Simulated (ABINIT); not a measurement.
# Beyond one shot: WO3 (Pm-3m)

How far does self-consistency move the gap of WO3 (Pm-3m)?

Method: LDA and many-body steps on it, plane waves, in ABINIT 10.8.3.

Most raw output is cut from this account.

### Step 1. The structure

Symmetry: Pm-3m, No. 221, cubic system. The conventional cell has a = 3.806 Å, b = 3.806 Å, c = 3.806 Å, α = 90.00°, β = 90.00°, γ = 90.00°. Nearest to W lie 6 O at 1.90 Å. O has 2 W at 1.90 Å nearest. Farther neighbours and most contacts between anions are not listed.

The cell and positions are those that the Materials Project relaxed with its own functionals (PBE, PBE+U or r2SCAN), kept fixed. Spin-orbit coupling is left out unless a step names it.

### Step 2. Empty states on the mesh, 4×4×4 mesh, 56 bands

This step: ABINIT 10.8.3; DFT, LDA, plane waves, norm-conserving pseudopotentials.

The sums over transitions need many empty states on a uniform mesh; this step solves for them.

run.abi

```
acell 3*1.0 Angstrom
rprim 
  3.806204750000 0.000000000000 0.000000000000
  0.000000000000 3.806204750000 0.000000000000
  0.000000000000 0.000000000000 3.806204750000
ntypat 2
znucl 74 8
natom 4
typat 1 2 2 2
xred 
  0.000000000000 0.000000000000 0.000000000000
  0.000000000000 0.000000000000 0.500000000000
  0.000000000000 0.500000000000 0.000000000000
  0.500000000000 0.000000000000 0.000000000000
pp_dirpath "pseudos"
pseudos "W.upf, O.upf"
ecut 36
ngkpt 4 4 4
nshiftk 1
shiftk 0 0 0
kptopt 1
chksymbreak 0
iscf -2
irdden 1
istwfk *1
nband 56
nbdbuf 4
tolwfr 1e-09
nstep 60
prtvol 0
indata_prefix "in"
outdata_prefix "out"
tmpdata_prefix "tmp"
```

Run with:

```console
$ OMP_NUM_THREADS=1 mpirun -n 8 abinit run.abi > log
```

The job ended after 20 s (8 MPI ranks of Arm Neoverse N1, shared host; peak memory 0.5 GiB; 2.6 min of CPU time).

Numbers from this step:

```yaml
gap: 0.5374 eV
k_of_the_valence_top: 0.5, 0.5, 0.5
k_of_the_conduction_bottom: 0, 0, 0
least_direct_gap: 1.602 eV
k_points_computed: 10
lowest_point_of_the_top_converged_band_above_the_valence_top: 36.93 eV
```

On this mesh the gap is 0.537 eV.

The density comes from a self-consistent run that is not shown.

### Step 3. Screening, 4×4×4 mesh, 52 bands, screening to 106.1 eV

The RPA dielectric matrix is built and inverted for each q.

This step: RPA screening on LDA, plane waves, norm-conserving pseudopotentials.

Changes to run.abi since step 2:

```diff
@@ -22,10 +22,11 @@
 chksymbreak 0
-iscf -2
-irdden 1
 istwfk *1
-nband 56
-nbdbuf 4
-tolwfr 1e-09
-nstep 60
-prtvol 0
+occopt 1
+irdwfk 1
+optdriver 3
+nband 52
+ecuteps 3.9
+inclvkb 2
+awtr 1
+symchi 1
 indata_prefix "in"
```

Wall time 18 s (8 MPI ranks); peak memory 1.4 GiB; 2.4 min of CPU time.

Numbers from this step:

```yaml
eps_infinity_with_local_fields_on_this_mesh_along_the_program_s_q_direction: 16.55
the_same_without_local_fields: 17.23
plasma_frequency: 28.29 eV
plane_waves_in_the_screening_matrix: 147
```

Local fields lower ε∞ by 4 %. On a Γ-centred mesh this coarse the value itself is usually too large, while a short band sum pulls it down.

### Step 4. G0W0

The self-energy is evaluated for the states that the input lists, and the levels follow from it, in one-shot runs by the linearised quasiparticle equation.

This step: G0W0 on LDA, plane waves, norm-conserving pseudopotentials.

Changes to run.abi since step 3:

```diff
@@ -25,8 +25,17 @@
 irdwfk 1
-optdriver 3
+optdriver 4
 nband 52
+gwcalctyp 0
+ecutsigx 36
+symsigma 1
+nkptgw 2
+kptgw 
+  0.5000000000 0.5000000000 0.5000000000
+  0.0000000000 0.0000000000 0.0000000000
+bdgw 
+  14 19
+  14 19
 ecuteps 3.9
-inclvkb 2
-awtr 1
-symchi 1
+irdscr 1
+ppmodel 1
 indata_prefix "in"
```

The job ended after 5.7 s (8 MPI ranks; peak memory 0.7 GiB).

Numbers from this step:

| Item | Value |
| --- | --- |
| G0W0 gap on the points computed | 1.622 eV |
| starting gap on the mesh | 0.5374 eV |
| k of the valence top | 0.5, 0.5, 0.5 |
| k of the conduction bottom | 0, 0, 0 |
| Z at the valence top | 0.745 |
| Z at the conduction bottom | 0.806 |
| least direct G0W0 gap on the computed points | 2.765 eV |

The gap on the mesh goes from 0.54 eV to 1.62 eV, a correction of +1.08 eV.

### Step 5. evGW0, cycle 1

This step: evGW0 on LDA, plane waves, norm-conserving pseudopotentials.

Changes to run.abi since step 4:

```diff
@@ -27,12 +27,28 @@
 nband 52
-gwcalctyp 0
+gwcalctyp 10
 ecutsigx 36
 symsigma 1
-nkptgw 2
+nkptgw 10
 kptgw 
+  0.0000000000 0.0000000000 0.0000000000
+  0.2500000000 0.0000000000 0.0000000000
+  0.5000000000 0.0000000000 0.0000000000
+  0.2500000000 0.2500000000 0.0000000000
+  0.5000000000 0.2500000000 0.0000000000
+  0.5000000000 0.5000000000 0.0000000000
+  0.2500000000 0.2500000000 0.2500000000
+  0.5000000000 0.2500000000 0.2500000000
+  0.5000000000 0.5000000000 0.2500000000
   0.5000000000 0.5000000000 0.5000000000
-  0.0000000000 0.0000000000 0.0000000000
 bdgw 
-  14 19
-  14 19
+  8 25
+  8 25
+  8 25
+  8 25
+  8 25
+  8 25
+  8 25
+  8 25
+  8 25
+  8 25
 ecuteps 3.9
```

Run time: 75 s. Hardware: 8 MPI ranks; peak memory 2.7 GiB.

Numbers from this step:

| Item | Value |
| --- | --- |
| quasiparticle gap on the mesh | 1.845 eV |
| gap of the density functional on the mesh | 0.5374 eV |
| k of the valence top | 0.5, 0.5, 0.5 |
| k of the conduction bottom | 0, 0, 0 |
| Z at the valence top | 0.745 |
| Z at the conduction bottom | 0.806 |
| least direct quasiparticle gap on the computed points | 3.02 eV |

Against G0W0 in ABINIT (4×4×4 mesh, 52 bands, screening to 106.1 eV, Godby-Needs plasmon pole), the gap moves by +0.223 eV. This first cycle still uses the starting levels; it takes the full correction, at all points of the mesh, and its linearised value is 1.622 eV.

### Step 6. evGW0, cycle 2

The corrected levels of the last cycle go back in.

Changes to run.abi since step 5:

```diff
@@ -56,2 +56,3 @@
 ppmodel 1
+irdqps 1
 indata_prefix "in"
```

The job ended after 76 s (8 MPI ranks; peak memory 2.7 GiB; 10 min of CPU time).

This step gave:

| Quantity | Value |
| --- | --- |
| quasiparticle gap on the mesh | 1.755 eV |
| gap of the density functional on the mesh | 0.5374 eV |
| k of the valence top | 0.5, 0.5, 0.5 |
| k of the conduction bottom | 0, 0, 0 |
| least direct quasiparticle gap on the computed points | 2.915 eV |

Against the cycle before, the gap moves by −0.090 eV.

### Step 7. evGW0, cycle 3

run.abi is that of step 6.

It took 76 s on 8 MPI ranks; peak memory 2.7 GiB.

Numbers from this step:

```yaml
quasiparticle_gap_on_the_mesh: 1.755 eV
gap_of_the_density_functional_on_the_mesh: 0.5374 eV
k_of_the_valence_top: 0.5, 0.5, 0.5
k_of_the_conduction_bottom: 0, 0, 0
least_direct_quasiparticle_gap_on_the_computed_points: 2.919 eV
```

Against the cycle before, the gap moves by +0.000 eV.

### Step 8. Screening, 4×4×4 mesh, 52 bands, screening to 106.1 eV

This step: RPA screening on LDA, plane waves, norm-conserving pseudopotentials.

run.abi

```
acell 3*1.0 Angstrom
rprim 
  3.806204750000 0.000000000000 0.000000000000
  0.000000000000 3.806204750000 0.000000000000
  0.000000000000 0.000000000000 3.806204750000
ntypat 2
znucl 74 8
natom 4
typat 1 2 2 2
xred 
  0.000000000000 0.000000000000 0.000000000000
  0.000000000000 0.000000000000 0.500000000000
  0.000000000000 0.500000000000 0.000000000000
  0.500000000000 0.000000000000 0.000000000000
pp_dirpath "pseudos"
pseudos "W.upf, O.upf"
ecut 36
ngkpt 4 4 4
nshiftk 1
shiftk 0 0 0
kptopt 1
chksymbreak 0
istwfk *1
occopt 1
irdwfk 1
optdriver 3
nband 52
ecuteps 3.9
inclvkb 2
awtr 1
symchi 1
gwcalctyp 10
mbpt_sciss 1.413 eV
nqptdm 1
qptdm 
  0 0 0
indata_prefix "in"
outdata_prefix "out"
tmpdata_prefix "tmp"
```

Wall time 7.3 s (8 MPI ranks); peak memory 1.2 GiB; 58 s of CPU time.

This step gave:

```
ε∞ with local fields, on this mesh, along the program's q direction : 10.76
the same without local fields                                       : 11.07
plasma frequency                                                    : 28.29 eV
plane waves in the screening matrix                                 : 147
```

This screening uses the functional's bands under a rigid shift, the mean opening of the cycle before.

### Step 9. Screening, 4×4×4 mesh, 52 bands, screening to 106.1 eV

This step: RPA screening on LDA from quasiparticle energies, plane waves, norm-conserving pseudopotentials.

Changes to run.abi since step 8:

```diff
@@ -31,7 +31,15 @@
 symchi 1
+irdqps 1
 gwcalctyp 10
-mbpt_sciss 1.413 eV
-nqptdm 1
+nqptdm 9
 qptdm 
-  0 0 0
+  0.2500000000 0.0000000000 0.0000000000
+  0.5000000000 0.0000000000 0.0000000000
+  0.2500000000 0.2500000000 0.0000000000
+  0.5000000000 0.2500000000 0.0000000000
+  0.5000000000 0.5000000000 0.0000000000
+  0.2500000000 0.2500000000 0.2500000000
+  0.5000000000 0.2500000000 0.2500000000
+  0.5000000000 0.5000000000 0.2500000000
+  0.5000000000 0.5000000000 0.5000000000
 indata_prefix "in"
```

mrgscr.stdin

```
2
merged
q0_SCR
out_SCR
1
```

Run with:

```console
$ OMP_NUM_THREADS=1 mpirun -n 8 abinit run.abi > log; mrgscr < mrgscr.stdin
```

It took 15 s on 8 MPI ranks; peak memory 1.1 GiB; 1.9 min of CPU time.

This step gave:

```yaml
plasma_frequency: 28.29 eV
plane_waves_in_the_screening_matrix: 147
```

This screening reads the quasiparticle levels of the cycle before.

### Step 10. evGW, cycle 1

This step: evGW on LDA, plane waves, norm-conserving pseudopotentials.

Changes to run.abi since step 9:

```diff
@@ -25,12 +25,10 @@
 irdwfk 1
-optdriver 3
+optdriver 4
 nband 52
-ecuteps 3.9
-inclvkb 2
-awtr 1
-symchi 1
-irdqps 1
 gwcalctyp 10
-nqptdm 9
-qptdm 
+ecutsigx 36
+symsigma 1
+nkptgw 10
+kptgw 
+  0.0000000000 0.0000000000 0.0000000000
   0.2500000000 0.0000000000 0.0000000000
@@ -44,2 +42,17 @@
   0.5000000000 0.5000000000 0.5000000000
+bdgw 
+  8 25
+  8 25
+  8 25
+  8 25
+  8 25
+  8 25
+  8 25
+  8 25
+  8 25
+  8 25
+ecuteps 3.9
+irdscr 1
+ppmodel 1
+irdqps 1
 indata_prefix "in"
```

Run with:

```console
$ OMP_NUM_THREADS=1 mpirun -n 8 abinit run.abi > log
```

Run time: 76 s. Hardware: 8 MPI ranks; peak memory 2.7 GiB; 10 min of CPU time.

This step gave:

* quasiparticle gap on the mesh: 2.106 eV
* gap of the density functional on the mesh: 0.5374 eV
* k of the valence top: 0.5, 0.5, 0.5
* k of the conduction bottom: 0, 0, 0
* least direct quasiparticle gap on the computed points: 3.265 eV

Against G0W0 in ABINIT (4×4×4 mesh, 52 bands, screening to 106.1 eV, Godby-Needs plasmon pole), the gap moves by +0.484 eV.

### Step 11. Screening, 4×4×4 mesh, 52 bands, screening to 106.1 eV

This step: RPA screening on LDA, plane waves, norm-conserving pseudopotentials.

run.abi

```
acell 3*1.0 Angstrom
rprim 
  3.806204750000 0.000000000000 0.000000000000
  0.000000000000 3.806204750000 0.000000000000
  0.000000000000 0.000000000000 3.806204750000
ntypat 2
znucl 74 8
natom 4
typat 1 2 2 2
xred 
  0.000000000000 0.000000000000 0.000000000000
  0.000000000000 0.000000000000 0.500000000000
  0.000000000000 0.500000000000 0.000000000000
  0.500000000000 0.000000000000 0.000000000000
pp_dirpath "pseudos"
pseudos "W.upf, O.upf"
ecut 36
ngkpt 4 4 4
nshiftk 1
shiftk 0 0 0
kptopt 1
chksymbreak 0
istwfk *1
occopt 1
irdwfk 1
optdriver 3
nband 52
ecuteps 3.9
inclvkb 2
awtr 1
symchi 1
gwcalctyp 10
mbpt_sciss 1.800 eV
nqptdm 1
qptdm 
  0 0 0
indata_prefix "in"
outdata_prefix "out"
tmpdata_prefix "tmp"
```

Run time: 7.3 s. Hardware: 8 MPI ranks; peak memory 1.2 GiB; 57 s of CPU time.

This step gave:

* ε∞ with local fields, on this mesh, along the program's q direction: 9.924
* the same without local fields: 10.19
* plasma frequency: 28.29 eV
* plane waves in the screening matrix: 147

This screening uses the functional's bands under a rigid shift, the mean opening of the cycle before.

### Step 12. Screening, 4×4×4 mesh, 52 bands, screening to 106.1 eV

This step: RPA screening on LDA from quasiparticle energies, plane waves, norm-conserving pseudopotentials.

Changes to run.abi since step 11:

```diff
@@ -31,7 +31,15 @@
 symchi 1
+irdqps 1
 gwcalctyp 10
-mbpt_sciss 1.800 eV
-nqptdm 1
+nqptdm 9
 qptdm 
-  0 0 0
+  0.2500000000 0.0000000000 0.0000000000
+  0.5000000000 0.0000000000 0.0000000000
+  0.2500000000 0.2500000000 0.0000000000
+  0.5000000000 0.2500000000 0.0000000000
+  0.5000000000 0.5000000000 0.0000000000
+  0.2500000000 0.2500000000 0.2500000000
+  0.5000000000 0.2500000000 0.2500000000
+  0.5000000000 0.5000000000 0.2500000000
+  0.5000000000 0.5000000000 0.5000000000
 indata_prefix "in"
```

mrgscr.stdin is that of step 9.

Run with:

```console
$ OMP_NUM_THREADS=1 mpirun -n 8 abinit run.abi > log; mrgscr < mrgscr.stdin
```

Elapsed: 14 s, on 8 MPI ranks; peak memory 1.1 GiB.

Numbers from this step:

* plasma frequency: 28.29 eV
* plane waves in the screening matrix: 147

This screening reads the quasiparticle levels of the cycle before.

### Step 13. evGW, cycle 2

This step: evGW on LDA, plane waves, norm-conserving pseudopotentials.

Changes to run.abi since step 12:

```diff
@@ -25,12 +25,10 @@
 irdwfk 1
-optdriver 3
+optdriver 4
 nband 52
-ecuteps 3.9
-inclvkb 2
-awtr 1
-symchi 1
-irdqps 1
 gwcalctyp 10
-nqptdm 9
-qptdm 
+ecutsigx 36
+symsigma 1
+nkptgw 10
+kptgw 
+  0.0000000000 0.0000000000 0.0000000000
   0.2500000000 0.0000000000 0.0000000000
@@ -44,2 +42,17 @@
   0.5000000000 0.5000000000 0.5000000000
+bdgw 
+  8 25
+  8 25
+  8 25
+  8 25
+  8 25
+  8 25
+  8 25
+  8 25
+  8 25
+  8 25
+ecuteps 3.9
+irdscr 1
+ppmodel 1
+irdqps 1
 indata_prefix "in"
```

Run with:

```console
$ OMP_NUM_THREADS=1 mpirun -n 8 abinit run.abi > log
```

It took 79 s on 8 MPI ranks; peak memory 2.7 GiB; 10 min of CPU time.

Numbers from this step:

| Quantity | Value |
| --- | --- |
| quasiparticle gap on the mesh | 2.165 eV |
| gap of the density functional on the mesh | 0.5374 eV |
| k of the valence top | 0.5, 0.5, 0.5 |
| k of the conduction bottom | 0, 0, 0 |
| least direct quasiparticle gap on the computed points | 3.325 eV |

Against the cycle before, the gap moves by +0.059 eV.

### Step 14. Screening, 4×4×4 mesh, 52 bands, screening to 106.1 eV

This step: RPA screening on LDA, plane waves, norm-conserving pseudopotentials.

run.abi

```
acell 3*1.0 Angstrom
rprim 
  3.806204750000 0.000000000000 0.000000000000
  0.000000000000 3.806204750000 0.000000000000
  0.000000000000 0.000000000000 3.806204750000
ntypat 2
znucl 74 8
natom 4
typat 1 2 2 2
xred 
  0.000000000000 0.000000000000 0.000000000000
  0.000000000000 0.000000000000 0.500000000000
  0.000000000000 0.500000000000 0.000000000000
  0.500000000000 0.000000000000 0.000000000000
pp_dirpath "pseudos"
pseudos "W.upf, O.upf"
ecut 36
ngkpt 4 4 4
nshiftk 1
shiftk 0 0 0
kptopt 1
chksymbreak 0
istwfk *1
occopt 1
irdwfk 1
optdriver 3
nband 52
ecuteps 3.9
inclvkb 2
awtr 1
symchi 1
gwcalctyp 10
mbpt_sciss 1.862 eV
nqptdm 1
qptdm 
  0 0 0
indata_prefix "in"
outdata_prefix "out"
tmpdata_prefix "tmp"
```

It took 7.3 s on 8 MPI ranks; peak memory 1.2 GiB.

Numbers from this step:

```
ε∞ with local fields, on this mesh, along the program's q direction : 9.805
the same without local fields                                       : 10.07
plasma frequency                                                    : 28.29 eV
plane waves in the screening matrix                                 : 147
```

This screening uses the functional's bands under a rigid shift, the mean opening of the cycle before.

### Step 15. Screening, 4×4×4 mesh, 52 bands, screening to 106.1 eV

This step: RPA screening on LDA from quasiparticle energies, plane waves, norm-conserving pseudopotentials.

Changes to run.abi since step 14:

```diff
@@ -31,7 +31,15 @@
 symchi 1
+irdqps 1
 gwcalctyp 10
-mbpt_sciss 1.862 eV
-nqptdm 1
+nqptdm 9
 qptdm 
-  0 0 0
+  0.2500000000 0.0000000000 0.0000000000
+  0.5000000000 0.0000000000 0.0000000000
+  0.2500000000 0.2500000000 0.0000000000
+  0.5000000000 0.2500000000 0.0000000000
+  0.5000000000 0.5000000000 0.0000000000
+  0.2500000000 0.2500000000 0.2500000000
+  0.5000000000 0.2500000000 0.2500000000
+  0.5000000000 0.5000000000 0.2500000000
+  0.5000000000 0.5000000000 0.5000000000
 indata_prefix "in"
```

mrgscr.stdin is that of step 12.

Run with:

```console
$ OMP_NUM_THREADS=1 mpirun -n 8 abinit run.abi > log; mrgscr < mrgscr.stdin
```

Elapsed: 14 s, on 8 MPI ranks; peak memory 1.1 GiB; 1.9 min of CPU time.

Numbers from this step:

```yaml
plasma_frequency: 28.29 eV
plane_waves_in_the_screening_matrix: 147
```

This screening reads the quasiparticle levels of the cycle before.

### Step 16. evGW, cycle 3

This step: evGW on LDA, plane waves, norm-conserving pseudopotentials.

Changes to run.abi since step 15:

```diff
@@ -25,12 +25,10 @@
 irdwfk 1
-optdriver 3
+optdriver 4
 nband 52
-ecuteps 3.9
-inclvkb 2
-awtr 1
-symchi 1
-irdqps 1
 gwcalctyp 10
-nqptdm 9
-qptdm 
+ecutsigx 36
+symsigma 1
+nkptgw 10
+kptgw 
+  0.0000000000 0.0000000000 0.0000000000
   0.2500000000 0.0000000000 0.0000000000
@@ -44,2 +42,17 @@
   0.5000000000 0.5000000000 0.5000000000
+bdgw 
+  8 25
+  8 25
+  8 25
+  8 25
+  8 25
+  8 25
+  8 25
+  8 25
+  8 25
+  8 25
+ecuteps 3.9
+irdscr 1
+ppmodel 1
+irdqps 1
 indata_prefix "in"
```

Run with:

```console
$ OMP_NUM_THREADS=1 mpirun -n 8 abinit run.abi > log
```

Run time: 76 s. Hardware: 8 MPI ranks; peak memory 2.7 GiB.

Numbers from this step:

| Quantity | Value |
| --- | --- |
| quasiparticle gap on the mesh | 2.174 eV |
| gap of the density functional on the mesh | 0.5374 eV |
| k of the valence top | 0.5, 0.5, 0.5 |
| k of the conduction bottom | 0, 0, 0 |
| least direct quasiparticle gap on the computed points | 3.334 eV |

Against the cycle before, the gap moves by +0.009 eV.

### Step 17. Side by side

Times are wall times on 8 MPI ranks of Arm Neoverse N1, shared host, good to a factor of about two. A run's time includes the screening step that it read.

```csv
run,mesh,bands,screening cutoff (eV),DFT gap (eV),gap on the mesh (eV),direct (eV),ε∞ used,time
G0W0,4×4×4,52,106.1,0.537,1.622,2.765,16.55,24 s
"evGW0, cycle 1",4×4×4,52,106.1,0.537,1.845,3.020,16.55,93 s
"evGW0, cycle 2",4×4×4,52,106.1,0.537,1.755,2.915,16.55,94 s
"evGW0, cycle 3",4×4×4,52,106.1,0.537,1.755,2.919,16.55,94 s
"evGW, cycle 1",4×4×4,52,106.1,0.537,2.106,3.265,10.76,98 s
"evGW, cycle 2",4×4×4,52,106.1,0.537,2.165,3.325,9.92,1.7 min
"evGW, cycle 3",4×4×4,52,106.1,0.537,2.174,3.334,9.80,97 s
```

### Step 18. Results

| Item | Value |
| --- | --- |
| G0W0 | 1.622 eV |
| evGW0, cycle 1 | 1.845 eV |
| evGW0, cycle 2 | 1.755 eV |
| evGW0, cycle 3 | 1.755 eV |
| evGW, cycle 1 | 2.106 eV |
| evGW, cycle 2 | 2.165 eV |
| evGW, cycle 3 | 2.174 eV |
| known limits | not at the basis limit; no spin-orbit coupling; coarse k mesh |

What this shows: Only the bands that the input lists are updated; the others, empty or deep, keep the functional's energies or take a rigid shift. The evGW loop starts from the last levels of evGW0, so its cycles and time come on top of those. evGW0 ends at 1.75 eV, +0.13 eV from G0W0, after 3 cycles that took 3.8 min beside the first screening; the last moved the gap by 0.000 eV. evGW ends at 2.17 eV, +0.55 eV from G0W0, after 3 cycles that took 4.9 min beside the first screening; the last moved the gap by 0.009 eV. The first cycle of evGW0 takes the full correction, without the factor Z, so it overshoots the one-shot value. Bands and cutoff are finite, so the gap is not at the basis limit. The miss can reach some tenths of an eV and take either sign; the mesh is an error of its own. The 4×4×4 mesh is coarse for this cell, which bears on the long-range parts of exchange and screening. In the updated screening the q = 0 part is built from Kohn-Sham bands under a rigid shift, the other q from the quasiparticle levels. The many-body steps are scalar-relativistic: spin-orbit coupling is not in them.

[Paths, hosts, dates, memory and timing lines, banners, echoed tables and standing remarks are left out of the program output.]

[Logs are printed without paths, hosts, clocks, repeated set-up lines and the standing remarks that a program may print on its own settings, such as how far it seeks lower states.]

[Runs of the session that timed out or met a known fault of the program may be left out.]

[Hosts, paths, dates, database ids (printed as entryN), source tags and the programs' standing remarks are cut or masked in the printed files.]

[G0W0 gaps are taken among the corrected bands and points alone; a level outside them can change the order at an edge.]

[Where the unnamed code stands beside ABINIT at settings called matched, ABINIT's density can come from a denser mesh and the files from another edition; pairs whose starting gaps differed by over 0.03 eV were left out, so agreement reads better than it is.]
